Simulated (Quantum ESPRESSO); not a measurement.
Two runs for the O K edge of atom 4 in SrAs2O6 (P-31m). Run A: Quantum ESPRESSO XSpectra, LDA, full core hole (charged cell), 9-atom cell with 4.9 Å between holes, 5×5×4 k points, dipole transitions, Lorentzian half width 0.4 eV. Run B differs in one choice.

Energy from the lowest empty level; intensity scaled to a mean of 1 over the first 20 eV:

```tsv
E (eV)	A	B
-2.0	0.07	0.11
-1.4	0.10	0.16
-0.8	0.16	0.25
-0.2	0.30	0.49
0.4	0.79	1.35
1.0	1.94	3.26
1.6	2.25	3.54
2.2	0.98	1.52
2.8	0.41	0.62
3.4	0.32	0.49
4.0	0.44	0.76
4.6	0.90	1.64
5.2	1.25	1.94
5.8	1.60	2.16
6.4	2.03	2.37
7.0	2.36	2.25
7.6	2.20	1.98
8.2	1.85	1.69
8.8	1.73	1.37
9.4	1.30	1.06
10.0	0.92	0.82
10.6	0.93	0.82
11.2	1.01	0.80
11.8	0.80	0.56
12.4	0.67	0.40
13.0	0.70	0.36
13.6	0.62	0.27
14.2	0.47	0.19
14.8	0.57	0.20
15.4	0.68	0.22
16.0	0.55	0.17
16.6	0.52	0.12
17.2	0.52	0.10
17.8	0.47	0.07
18.4	0.51	0.06
19.0	0.48	0.05
19.6	0.45	0.05
20.2	0.51	0.05
20.8	0.52	0.05
21.4	0.55	0.06
22.0	0.58	0.07
22.6	0.59	0.08
23.2	0.57	0.09
23.8	0.62	0.11
24.4	0.65	0.13
25.0	0.72	0.15
25.6	0.69	0.18
26.2	0.83	0.22
26.8	0.94	0.26
27.4	0.76	0.25
28.0	0.77	0.28
28.6	0.82	0.33
29.2	0.80	0.34
29.8	0.81	0.36
30.4	0.74	0.36
31.0	0.65	0.34
31.6	0.61	0.34
```

What was changed?
a) another numerical setting
b) the k mesh of the field
c) the plane-wave cutoff
d) the k mesh of the spectrum

(a): run B changes the reconstruction radius r_paw to 5 bohr. The scaled spectrum changes by 45 % r.m.s. Another feature, at 1.2 eV (3.68), becomes the highest below 16 eV; the one at 7.0 eV (2.37) is now at 6.6 eV (2.39). Other settings could leave a like mark; this is the one that was changed.

Wall times in the study that this comes from, which may hold more runs than are used here (LDA, SrAs2O6, 9 atoms, cutoff 50 Ry), all on 4 MPI ranks of Intel Xeon Platinum 8559C (Emerald Rapids), shared host:

| program | run | k-mesh | core hole | wall time |
| --- | --- | --- | --- | --- |
| Quantum ESPRESSO's pw.x | SCF | 6×6×5 | – | 45 s |
| Quantum ESPRESSO's pw.x | SCF | 4×4×4 | FCH | 22 s |
| Quantum ESPRESSO's xspectra.x | absorption spectrum | 5×5×4 | FCH | 83 s |
| Quantum ESPRESSO's xspectra.x | absorption spectrum (altered settings) | 5×5×4 | FCH | 57 s |

Each time is that of one step. Some steps read the files of earlier runs, which need not all be listed here.

[Banner, clock and machine lines of the logs are left out without a mark of their own.]

[Logs are printed without paths, hosts, clocks, repeated set-up lines and the standing remarks that a program may print on its own settings, such as how far it seeks lower states.]

[Hosts, paths, dates, database ids (printed as entryN), source tags and the programs' standing remarks are cut or masked in the printed files.]

[Lists of maxima count a maximum above −3 eV only where it reaches 4 % of the highest in the window and stands out from its surroundings by 2 % of it (1.5 % where it reaches 55 %); shoulders and weaker maxima are passed over, and of the rest the first, up to two pre-edge ones and the few strongest are named.]

[This study's Quantum ESPRESSO runs used version 7.5.]
